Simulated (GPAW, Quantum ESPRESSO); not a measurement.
The Zn K edge of atom 5 in Al2ZnSe4 (I-4), with 4 Se at 2.44 Å (tetrahedral, site symmetry -4), was computed in 2 ways: full core hole (charged cell) and no core hole. Program and functional: Quantum ESPRESSO XSpectra, LDA, Lorentzian half width 0.83 eV; cells of 7 atoms.

Each run is counted from its own lowest empty level or Fermi level and scaled to a mean of 1 over its first 20 eV. (XSpectra's own axis starts at xe0, in the gap; it has been shifted.)

| E (eV) | run 1 | run 2 |
| --- | --- | --- |
| -2.0 | 0.09 | 0.08 |
| -1.0 | 0.13 | 0.11 |
| 0.0 | 0.21 | 0.18 |
| 1.0 | 0.43 | 0.35 |
| 2.0 | 0.79 | 0.52 |
| 3.0 | 1.07 | 0.71 |
| 4.0 | 1.48 | 1.10 |
| 5.0 | 1.62 | 1.35 |
| 6.0 | 1.19 | 1.20 |
| 7.0 | 1.04 | 1.02 |
| 8.0 | 0.94 | 1.01 |
| 9.0 | 0.93 | 1.06 |
| 10.0 | 1.02 | 1.09 |
| 11.0 | 1.04 | 1.10 |
| 12.0 | 1.04 | 1.16 |
| 13.0 | 1.02 | 1.20 |
| 14.0 | 1.02 | 1.15 |
| 15.0 | 0.96 | 1.07 |
| 16.0 | 0.86 | 1.03 |
| 17.0 | 0.86 | 1.07 |
| 18.0 | 1.02 | 1.12 |
| 19.0 | 1.01 | 1.13 |
| 20.0 | 0.92 | 1.16 |
| 21.0 | 0.89 | 1.11 |
| 22.0 | 1.00 | 1.09 |
| 23.0 | 0.95 | 1.05 |
| 24.0 | 0.85 | 1.03 |
| 25.0 | 0.87 | 1.06 |
| 26.0 | 0.86 | 1.05 |
| 27.0 | 0.95 | 1.04 |
| 28.0 | 0.96 | 1.08 |
| 29.0 | 0.92 | 1.08 |
| 30.0 | 0.92 | 1.07 |
| 31.0 | 0.92 | 1.12 |
| 32.0 | 0.96 | 1.14 |

Q: Which run is which?

Run 1: full core hole (charged cell) (area from −2 to 6 eV 6.4, main maxima 4.7 eV (1.68), 10.8 eV (1.05), 18.3 eV (1.05) and 22.2 eV (1.01)). Run 2: no core hole (area from −2 to 6 eV 5.0, main maxima 5.0 eV (1.35), 9.7 eV (1.10), 13.1 eV (1.20) and 19.7 eV (1.16)). With each curve scaled to its own mean, the area from −2 to 6 eV with the hole is 6.4 against 5.0, and the centre of weight from −1 to 20 eV moves by -0.7 eV: the hole pulls the absorber's empty states down.

Wall times in the study that this comes from, which may hold more runs than are used here (LDA, Al2ZnSe4, 7 atoms, cutoff 62 Ry), all on 4 MPI ranks of Arm Neoverse V2, shared host:

| program | run | k-mesh | core hole | wall time |
| --- | --- | --- | --- | --- |
| Quantum ESPRESSO's pw.x | SCF | 7×7×7 | – | 44 s |
| Quantum ESPRESSO's xspectra.x | absorption spectrum | 5×5×5 | – | 1.8 min |
| Quantum ESPRESSO's pw.x | SCF | 4×4×4 | FCH | 22 s |
| Quantum ESPRESSO's xspectra.x | absorption spectrum | 4×4×4 | FCH | 59 s |

Each time is that of one step. Some steps read the files of earlier runs, which need not all be listed here.

[Hosts, paths, dates, database ids (printed as entryN), source tags and the programs' standing remarks are cut or masked in the printed files.]

[Lists of maxima count a maximum above −3 eV only where it reaches 4 % of the highest in the window and stands out from its surroundings by 2 % of it (1.5 % where it reaches 55 %); shoulders and weaker maxima are passed over, and of the rest the first, up to two pre-edge ones and the few strongest are named.]

[This study's Quantum ESPRESSO runs used version 7.5.]
